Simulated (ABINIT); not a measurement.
**Beyond one shot: CdTe (F-43m)**

Aim: iterate the self-energy on CdTe (F-43m) and follow the gap from cycle to cycle.

Program: ABINIT 10.8.3. Level of theory: PBE and many-body steps on it, plane waves. Results are calculated unless marked as measured.

**Experimental background.**

- Gap 1.48 ± 0.02 eV: direct optical gap from Tauc analysis, 1.5 h deposition; UV-vis diffuse reflectance; film (electrodeposited 1.5 h on FTO, Te-rich) (“Electrodeposition of CdTe Thin Films for Solar Energy Water Splitting”, 2020, pmc:7177234).

- Gap 1.592 eV: near-band-edge L1 bound-exciton energy extrapolated to 0 K (Varshni), slightly below the true gap; temperature-dependent photoluminescence; 0 K; bulk crystal (vertical Bridgman single crystal) (“Photoluminescence characteristics of Cd1-xMnxTe single crystals grown by the vertical Bridgman method”, 2012, pmc:3275455).

- Gap 1.32 ± 0.02 eV: direct optical gap from Tauc analysis, 2.5 h deposition; UV-vis diffuse reflectance; film (electrodeposited 2.5 h on FTO, nearly stoichiometric) (“Electrodeposition of CdTe Thin Films for Solar Energy Water Splitting”, 2020, pmc:7177234).

### Step 1. The structure

The structure is cubic, space group F-43m (No. 216). The conventional cell has a = 6.480 Å, b = 6.480 Å, c = 6.480 Å, α = 90.00°, β = 90.00°, γ = 90.00°. Nearest to Cd lie 4 Te at 2.81 Å. Te has 4 Cd at 2.81 Å nearest. Farther neighbours and most contacts between anions are not listed.

The cell and positions come from the Crystallography Open Database and are kept as given unless a step says otherwise. Spin-orbit coupling is left out unless a step names it.

### Step 2. Empty states on the mesh, 4×4×4 mesh, 220 bands

This step: ABINIT 10.8.3; DFT, PBE, plane waves, norm-conserving pseudopotentials.

The sums over transitions need many empty states on a uniform mesh; this step solves for them.

run.abi

```
acell 3*1.0 Angstrom
rprim 
  0.000000000000 3.240000000000 3.240000000000
  3.240000000000 0.000000000000 3.240000000000
  3.240000000000 3.240000000000 0.000000000000
ntypat 2
znucl 48 52
natom 2
typat 1 2
xred 
  0.000000000000 0.000000000000 0.000000000000
  0.250000000000 0.250000000000 0.250000000000
pp_dirpath "pseudos"
pseudos "Cd.upf, Te.upf"
ecut 47
ngkpt 4 4 4
nshiftk 1
shiftk 0 0 0
kptopt 1
chksymbreak 0
iscf -2
irdden 1
istwfk *1
nband 220
nbdbuf 20
tolwfr 1e-09
nstep 60
prtvol 0
indata_prefix "in"
outdata_prefix "out"
tmpdata_prefix "tmp"
```

The run is started by

```bash
OMP_NUM_THREADS=1 mpirun -n 8 abinit run.abi > log
```

Numbers of over 12 decimals in the logs are rounded to 6 here.

Output:

```text
.Version 10.8.3 of ABINIT. v10.8.2 released Aug 2026.

 Symmetries : space group F-4 3 m (#216); Bravais cF (face-center cubic)
[... echo of the input left out ...]
== DATASET  1 ==================================================================
-   mpi_nproc: 8, omp_nthreads: 1 (-1 if OMP is not activated)

--- !DatasetInfo
iteration_state: {dtset: 1, }
dimensions: {natom: 2, nkpt: 8, mband: 220, nsppol: 1, nspinor: 1, nspden: 1, mpw: 7120, }
cutoff_energies: {ecut:  47.0, pawecutdg:  -1.0, }
[...]
3.99153    3.99153    4.04366    4.17284    4.17284    4.17284    4.23490    4.23490
   4.23490    4.24771    4.24771    4.24772    4.28593    4.28598    4.33116    4.33128
   4.33231    4.36686    4.36805    4.38242
 prteigrs : prtvol=0 or 1, do not print more k-points.

== END DATASET(S) ==============================================================
================================================================================

 -outvars: echo values of variables after computation  --------
            nband         220
             nkpt           8
          spgroup         216
 [... the other variables as echoed above ...]

 Calculation completed.
```

Elapsed: 2.8 min, on 8 MPI ranks of Arm Neoverse N1, shared host; peak memory 0.92 GiB.

Numbers from this step:

```yaml
gap: 0.7704 eV
k_of_the_valence_top: 0, 0, 0
k_of_the_conduction_bottom: 0, 0, 0
least_direct_gap: 0.7704 eV
k_points_computed: 8
lowest_point_of_the_top_converged_band_above_the_valence_top: 100.1589 eV
```

On this mesh the gap is 0.770 eV.

The density comes from a self-consistent run that is not shown.

### Step 3. Screening, 4×4×4 mesh, 200 bands, screening to 163.3 eV

The RPA dielectric matrix is built and inverted for each q.

This step: RPA screening on PBE, plane waves, norm-conserving pseudopotentials.

Changes to run.abi since step 2:

```diff
@@ -20,10 +20,11 @@
 chksymbreak 0
-iscf -2
-irdden 1
 istwfk *1
-nband 220
-nbdbuf 20
-tolwfr 1e-09
-nstep 60
-prtvol 0
+occopt 1
+irdwfk 1
+optdriver 3
+nband 200
+ecuteps 6
+inclvkb 2
+awtr 1
+symchi 1
 indata_prefix "in"
```

Output:

```text
.Version 10.8.3 of ABINIT. v10.8.2 released Aug 2026.

 Symmetries : space group F-4 3 m (#216); Bravais cF (face-center cubic)
[... echo of the input left out ...]
== DATASET  1 ==================================================================
-   mpi_nproc: 8, omp_nthreads: 1 (-1 if OMP is not activated)

--- !DatasetInfo
iteration_state: {dtset: 1, }
dimensions: {natom: 2, nkpt: 8, mband: 200, nsppol: 1, nspinor: 1, nspden: 1, mpw: 7120, }
cutoff_energies: {ecut:  47.0, pawecutdg:  -1.0, }
electrons: {nelect:   4.40000000E+01, charge:   0.00000000E+00, occopt:   1.00000000E+00, tsmear:   1.00000000E-02, }

 SCREENING: Calculation of the susceptibility and dielectric matrices

 Based on a program developped by R.W. Godby, V. Olevano, G. Onida, and L. Reining.
 Incorporated in ABINIT by V. Olevano, G.-M. Rignanese, and M. Torrent.
.Using double precision arithmetic ; gwpc =  8

[... cell and pseudopotentials left out ...]
--------------------------------------------------------------------------------

 ==== K-mesh for the wavefunctions ====
 Number of points in the irreducible wedge :     8
[... list of points left out ...]
 Together with 24 symmetry operations and time-reversal symmetry
 yields    64 points in the full Brillouin Zone.

 ==== Q-mesh for the screening function ====
 Number of points in the irreducible wedge :     8
[... list of points left out ...]
 Together with 24 symmetry operations and time-reversal symmetry
 yields    64 points in the full Brillouin Zone.

 setmesh: FFT mesh size selected  =    40x   40x   40
          total number of points  =        64000

 vcoul_init : cutoff-mode = AUXILIARY_FUNCTION
 q-points for optical limit:   1
     1)      0.000010    0.000020    0.000030

- screening: taking advantage of time-reversal symmetry
- Maximum band index for partially occupied states nbvw = 22
- Remaining bands to be divided among processors   nbcw = 178
- Number of bands treated by each node ~22

 Number of electrons calculated from density =   44.0000; Expected =   44.0000
 average of density, n =  0.095850
 r_s =    1.3555
 omega_plasma =   29.8642 [eV]

 calculating chi0 at frequencies [eV] :
  1    0.000000E+00    0.000000E+00
  2    0.000000E+00    2.986422E+01

--------------------------------------------------------------------------------
  q-point number  1        q = ( 0.000000, 0.000000, 0.000000) [r.l.u.]
--------------------------------------------------------------------------------
[... chi0 elements left out ...]
 For q-point:  0.000010 0.000020 0.000030
  dielectric constant =  25.8203
  dielectric constant without local fields =  27.0561

  Average fulfillment of the sum rule on Im[epsilon] for q-point    1 :     70.41  [%]
[... wings left out ...]
  q-point number  2        q = ( 0.250000, 0.000000, 0.000000) [r.l.u.]
--------------------------------------------------------------------------------
[... chi0 elements left out ...]
  Average fulfillment of the sum rule on Im[epsilon] for q-point    2 :     79.19  [%]

 [... 6 further q-points ...]
```

Wall time 6 min (8 MPI ranks); peak memory 4.1 GiB.

Numbers from this step:

* ε∞ with local fields, on this mesh, along the program's q direction: 25.82
* the same without local fields: 27.06
* plasma frequency: 29.86 eV
* plane waves in the screening matrix: 331

Local fields lower ε∞ by 5 %.

### Step 4. G0W0

The self-energy is evaluated for the states that the input lists, and the levels follow from it, in one-shot runs by the linearised quasiparticle equation.

This step: G0W0 on PBE, plane waves, norm-conserving pseudopotentials.

Changes to run.abi since step 3:

```diff
@@ -23,8 +23,15 @@
 irdwfk 1
-optdriver 3
+optdriver 4
 nband 200
+gwcalctyp 0
+ecutsigx 47
+symsigma 1
+nkptgw 1
+kptgw 
+  0.0000000000 0.0000000000 0.0000000000
+bdgw 
+  20 26
 ecuteps 6
-inclvkb 2
-awtr 1
-symchi 1
+irdscr 1
+ppmodel 1
 indata_prefix "in"
```

Output:

```text
.Version 10.8.3 of ABINIT. v10.8.2 released Aug 2026.

 Symmetries : space group F-4 3 m (#216); Bravais cF (face-center cubic)
[... echo of the input left out ...]
== DATASET  1 ==================================================================
-   mpi_nproc: 8, omp_nthreads: 1 (-1 if OMP is not activated)

--- !DatasetInfo
iteration_state: {dtset: 1, }
dimensions: {natom: 2, nkpt: 8, mband: 200, nsppol: 1, nspinor: 1, nspden: 1, mpw: 7120, }
cutoff_energies: {ecut:  47.0, pawecutdg:  -1.0, }
electrons: {nelect:   4.40000000E+01, charge:   0.00000000E+00, occopt:   1.00000000E+00, tsmear:   1.00000000E-02, }

 SIGMA: Calculation of the GW corrections

 Based on a program developped by R.W. Godby, V. Olevano, G. Onida, and L. Reining.
 Incorporated in ABINIT by V. Olevano, G.-M. Rignanese, and M. Torrent.
.Using double precision arithmetic ; gwpc =  8

[... cell and pseudopotentials left out ...]
--------------------------------------------------------------------------------

 ==== K-mesh for the wavefunctions ====
 Number of points in the irreducible wedge :     8
[... list of points left out ...]
 Together with 24 symmetry operations and time-reversal symmetry
 yields    64 points in the full Brillouin Zone.

 ==== Q-mesh for screening function ====
 Number of points in the irreducible wedge :     8
[... list of points left out ...]
 Together with 24 symmetry operations and time-reversal symmetry
 yields    64 points in the full Brillouin Zone.

 vcoul_init : cutoff-mode = AUXILIARY_FUNCTION
 q-points for optical limit:   1
     1)      0.000010    0.000020    0.000030
 setmesh: FFT mesh size selected  =    54x   54x   54
          total number of points  =       157464

 Number of electrons calculated from density =   44.0000; Expected =   44.0000
 average of density, n =  0.095850
 r_s =    1.3555
 omega_plasma =   29.8642 [eV]

 === KS Band Gaps ===
  >>>> For spin  1
   Minimum direct gap =   0.7703 [eV], located at k-point      :   0.0000  0.0000  0.0000
   Fundamental gap    =   0.7703 [eV], Top of valence bands at :   0.0000  0.0000  0.0000
                                       Bottom of conduction at :   0.0000  0.0000  0.0000
 SIGMA fundamental parameters:
 PLASMON POLE MODEL  1
 number of plane-waves for SigmaX                 7119
 number of plane-waves for SigmaC and W            331
 number of plane-waves for wavefunctions          7119
 number of bands                                   200
 number of independent spin polarizations            1
 number of spinorial components                      1
 number of k-points in IBZ                           8
 number of q-points in IBZ                           8
 number of symmetry operations                      24
 number of k-points in BZ                           64
 number of q-points in BZ                           64
 number of frequencies for dSigma/dE                 9
 frequency step for dSigma/dE [eV]                0.25
 number of omega for Sigma on real axis              0
 max omega for Sigma on real axis  [eV]           0.00
 zcut for avoiding poles [eV]                     0.10

 EPSILON^-1 parameters (SCR file):
 dimension of the eps^-1 matrix on file            331
 dimension of the eps^-1 matrix used               331
 number of plane-waves for wavefunctions          7119
 number of bands                                   200
 number of q-points in IBZ                           8
 number of frequencies                               2
 number of real frequencies                          1
 number of imag frequencies                          1

 matrix elements of self-energy operator (all in [eV])

 Perturbative Calculation

--- !SelfEnergy_ee
iteration_state: {dtset: 1, }
kpoint     : [   0.000,    0.000,    0.000, ]
spin       : 1
KS_gap     :    0.770
QP_gap     :    1.541
Delta_QP_KS:    0.771
data: !SigmaeeData |
     Band     E0 <VxcDFT>   SigX SigC(E0)      Z dSigC/dE  Sig(E)    E-E0       E
       20   5.394 -14.421 -16.441   1.237   0.799  -0.252 -15.046  -0.625   4.768
       21   5.394 -14.421 -16.441   1.237   0.799  -0.252 -15.046  -0.625   4.768
       22   5.394 -14.421 -16.441   1.237   0.799  -0.252 -15.046  -0.625   4.768
       23   6.164 -11.984  -8.100  -3.704   0.811  -0.233 -11.838   0.146   6.310
       24  10.016 -10.133  -5.910  -4.140   0.805  -0.242 -10.067   0.067  10.082
       25  10.016 -10.133  -5.910  -4.140   0.805  -0.242 -10.067   0.067  10.082
       26  10.016 -10.133  -5.910  -4.140   0.805  -0.242 -10.067   0.067  10.082

== END DATASET(S) ==============================================================
================================================================================

 -outvars: echo values of variables after computation  --------
           etotal      0.0000000000E+00
            nband         200
             nkpt           8
          spgroup         216
 [... the other variables as echoed above ...]

 Calculation completed.
```

It took 22 s on 8 MPI ranks; peak memory 3.1 GiB; 2.7 min of CPU time.

Numbers from this step:

| Quantity | Value |
| --- | --- |
| G0W0 gap on the points computed | 1.542 eV |
| starting gap on the mesh | 0.7704 eV |
| k of the valence top | 0, 0, 0 |
| k of the conduction bottom | 0, 0, 0 |
| Z at the valence top | 0.799 |
| Z at the conduction bottom | 0.811 |
| least direct G0W0 gap on the computed points | 1.542 eV |

The gap on the mesh goes from 0.77 eV to 1.54 eV, a correction of +0.77 eV.

### Step 5. evGW0, cycle 1

This step: evGW0 on PBE, plane waves, norm-conserving pseudopotentials.

Changes to run.abi since step 4:

```diff
@@ -25,10 +25,24 @@
 nband 200
-gwcalctyp 0
+gwcalctyp 10
 ecutsigx 47
 symsigma 1
-nkptgw 1
+nkptgw 8
 kptgw 
   0.0000000000 0.0000000000 0.0000000000
+  0.2500000000 0.0000000000 0.0000000000
+  0.5000000000 0.0000000000 0.0000000000
+  0.2500000000 0.2500000000 0.0000000000
+  0.5000000000 0.2500000000 0.0000000000
+  -0.2500000000 0.2500000000 0.0000000000
+  0.5000000000 0.5000000000 0.0000000000
+  -0.2500000000 0.5000000000 0.2500000000
 bdgw 
-  20 26
+  15 27
+  15 27
+  15 27
+  15 27
+  15 27
+  15 27
+  15 27
+  15 27
 ecuteps 6
```

Output:

```text
.Version 10.8.3 of ABINIT. v10.8.2 released Aug 2026.

 Symmetries : space group F-4 3 m (#216); Bravais cF (face-center cubic)
[... echo of the input left out ...]
== DATASET  1 ==================================================================
-   mpi_nproc: 8, omp_nthreads: 1 (-1 if OMP is not activated)

--- !DatasetInfo
iteration_state: {dtset: 1, }
dimensions: {natom: 2, nkpt: 8, mband: 200, nsppol: 1, nspinor: 1, nspden: 1, mpw: 7120, }
cutoff_energies: {ecut:  47.0, pawecutdg:  -1.0, }
electrons: {nelect:   4.40000000E+01, charge:   0.00000000E+00, occopt:   1.00000000E+00, tsmear:   1.00000000E-02, }

 SIGMA: Calculation of the GW corrections

 Based on a program developped by R.W. Godby, V. Olevano, G. Onida, and L. Reining.
 Incorporated in ABINIT by V. Olevano, G.-M. Rignanese, and M. Torrent.
.Using double precision arithmetic ; gwpc =  8

[... cell and pseudopotentials left out ...]
--------------------------------------------------------------------------------

 ==== K-mesh for the wavefunctions ====
 Number of points in the irreducible wedge :     8
[... list of points left out ...]
 Together with 24 symmetry operations and time-reversal symmetry
 yields    64 points in the full Brillouin Zone.

 ==== Q-mesh for screening function ====
 Number of points in the irreducible wedge :     8
[... list of points left out ...]
 Together with 24 symmetry operations and time-reversal symmetry
 yields    64 points in the full Brillouin Zone.

 vcoul_init : cutoff-mode = AUXILIARY_FUNCTION
 q-points for optical limit:   1
     1)      0.000010    0.000020    0.000030
 setmesh: FFT mesh size selected  =    54x   54x   54
          total number of points  =       157464

 Number of electrons calculated from density =   44.0000; Expected =   44.0000
[...]
spin       : 1
KS_gap     :    4.477
QP_gap     :    5.104
Delta_QP_KS:    0.627
data: !SigmaeeData |
     Band     E_DFT   <VxcDFT>   E(N-1)  <Hhartree>   SigX  SigC[E(N-1)]    Z     dSigC/dE  Sig[E(N)]  DeltaE  E(N)_pert E(N)_diago
[...]
--- !SelfEnergy_ee
iteration_state: {dtset: 1, }
kpoint     : [  -0.250,    0.500,    0.250, ]
spin       : 1
KS_gap     :    6.450
QP_gap     :    7.592
Delta_QP_KS:    1.142
data: !SigmaeeData |
     Band     E_DFT   <VxcDFT>   E(N-1)  <Hhartree>   SigX  SigC[E(N-1)]    Z     dSigC/dE  Sig[E(N)]  DeltaE  E(N)_pert E(N)_diago
[...]
26    11.714    -9.045    11.714    20.759    -4.891    -4.288     0.805    -0.242    -9.153    -0.108    11.607    11.580
       27    15.054   -11.570    15.054    26.625    -5.943    -5.352     0.781    -0.280   -11.355     0.215    15.270    15.330

 New Fermi energy :        2.012904E-01 Ha ,    5.477390E+00 eV

 === QP Band Gaps ===
  >>>> For spin  1
   Minimum direct gap =   1.7330 [eV], located at k-point      :   0.0000  0.0000  0.0000
   Fundamental gap    =   1.7330 [eV], Top of valence bands at :   0.0000  0.0000  0.0000
                                       Bottom of conduction at :   0.0000  0.0000  0.0000

 writing QP data on file : out_QPS

 Convergence of QP corrections
 >>>>> For spin  1 <<<<<
.  kptgw no:  1; Maximum DeltaE = (   0.000   0.000) for band index:  5
.  kptgw no:  2; Maximum DeltaE = (  -1.157   0.000) for band index:  4
.  kptgw no:  3; Maximum DeltaE = (  -1.163   0.001) for band index:  3
[...]
.  kptgw no:  7; Maximum DeltaE = (  -1.156   0.000) for band index:  4
.  kptgw no:  8; Maximum DeltaE = (  -1.158  -0.000) for band index:  4

== END DATASET(S) ==============================================================
================================================================================

 -outvars: echo values of variables after computation  --------
           etotal      0.0000000000E+00
            nband         200
             nkpt           8
          spgroup         216
 [... the other variables as echoed above ...]

 Calculation completed.
```

It took 11 min on 8 MPI ranks; peak memory 4.4 GiB; 82 min of CPU time.

This step gave:

```
quasiparticle gap on the mesh                         : 1.733 eV
gap of the density functional on the mesh             : 0.7704 eV
k of the valence top                                  : 0, 0, 0
k of the conduction bottom                            : 0, 0, 0
Z at the valence top                                  : 0.799
Z at the conduction bottom                            : 0.811
least direct quasiparticle gap on the computed points : 1.733 eV
```

Against G0W0 in ABINIT (4×4×4 mesh, 200 bands, screening to 163.3 eV, Godby-Needs plasmon pole), the gap moves by +0.191 eV. This first cycle still uses the starting levels; it takes the full correction, at all points of the mesh, and its linearised value is 1.542 eV.

### Step 6. evGW0, cycle 2

The corrected levels of the last cycle go back in.

Changes to run.abi since step 5:

```diff
@@ -50,2 +50,3 @@
 ppmodel 1
+irdqps 1
 indata_prefix "in"
```

Output:

```text
.Version 10.8.3 of ABINIT. v10.8.2 released Aug 2026.

 Symmetries : space group F-4 3 m (#216); Bravais cF (face-center cubic)
[... echo of the input left out ...]
== DATASET  1 ==================================================================
-   mpi_nproc: 8, omp_nthreads: 1 (-1 if OMP is not activated)

--- !DatasetInfo
iteration_state: {dtset: 1, }
dimensions: {natom: 2, nkpt: 8, mband: 200, nsppol: 1, nspinor: 1, nspden: 1, mpw: 7120, }
cutoff_energies: {ecut:  47.0, pawecutdg:  -1.0, }
[...]
.  kptgw no:  3; Maximum DeltaE = (   0.030   0.001) for band index:  6
[...]
.  kptgw no:  7; Maximum DeltaE = (   0.054   0.000) for band index:  6
.  kptgw no:  8; Maximum DeltaE = (   0.007   0.000) for band index: 10

== END DATASET(S) ==============================================================
================================================================================

 -outvars: echo values of variables after computation  --------
           etotal      0.0000000000E+00
            nband         200
             nkpt           8
          spgroup         216
 [... the other variables as echoed above ...]

 Calculation completed.
```

Run time: 11 min. Hardware: 8 MPI ranks; peak memory 4.4 GiB.

Numbers from this step:

- quasiparticle gap on the mesh: 1.63 eV
- gap of the density functional on the mesh: 0.7704 eV
- k of the valence top: 0, 0, 0
- k of the conduction bottom: 0, 0, 0
- least direct quasiparticle gap on the computed points: 1.63 eV

Against the cycle before, the gap moves by −0.103 eV.

(Continued in part 2 of 3.)

[Paths, hosts, dates, memory and timing lines, banners, echoed tables and standing remarks are left out of the program output.]

[Logs are printed without paths, hosts, clocks, repeated set-up lines and the standing remarks that a program may print on its own settings, such as how far it seeks lower states.]

[Runs of the session that timed out or met a known fault of the program may be left out.]

[Hosts, paths, dates, database ids (printed as entryN), source tags and the programs' standing remarks are cut or masked in the printed files.]

[G0W0 gaps are taken among the corrected bands and points alone; a level outside them can change the order at an edge.]

[Where the unnamed code stands beside ABINIT at settings called matched, ABINIT's density can come from a denser mesh and the files from another edition; pairs whose starting gaps differed by over 0.03 eV were left out, so agreement reads better than it is.]
